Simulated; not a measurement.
Computed results, one entry a study.

Zn3P2 (P4_2/nmc): relaxation for a chemical potential. It takes space group P4_2/nmc (No. 137, tetragonal). Conventional cell: a = 8.032 Å, b = 8.032 Å, c = 11.333 Å, α = 90.00°, β = 90.00°, γ = 90.00°. Zn has 4 P at 2.36 to 2.76 Å nearest. Nearest to Zn lie 4 P at 2.35 to 2.76 Å. Zn has 4 P at 2.32 to 2.59 Å nearest. Nearest to P lie 6 Zn at 2.32 to 2.76 Å. P has 6 Zn at 2.32 to 2.76 Å nearest. P has 6 Zn at 2.38 to 2.59 Å nearest. Farther neighbours are not listed. The calculation used plane-wave PAW DFT, r2SCAN; relaxation of a reference phase for chemical potentials; PAW set soft_1, with cutoff 500 eV, 4×4×3 k-mesh, smearing width 0.01 eV, PAW set soft 1. The formation energy from Zn (hcp) and P (black phosphorus) is -0.276 eV/atom, the volume per atom, start and end is 18.28 and 18.28 Å³ and the cell vectors at the end, lengths are 8.032, 8.032, 11.333 Å. It took 1 run, 4.1 min in all on 4 threads of Arm Neoverse V1, shared host (the runs of this entry). The cell shrank by 0.0 % in volume. The energy per atom is on the program's own zero and has a meaning only in differences between runs alike.

[Hosts, paths, dates, database ids (printed as entryN), source tags and the programs' standing remarks are cut or masked in the printed files.]
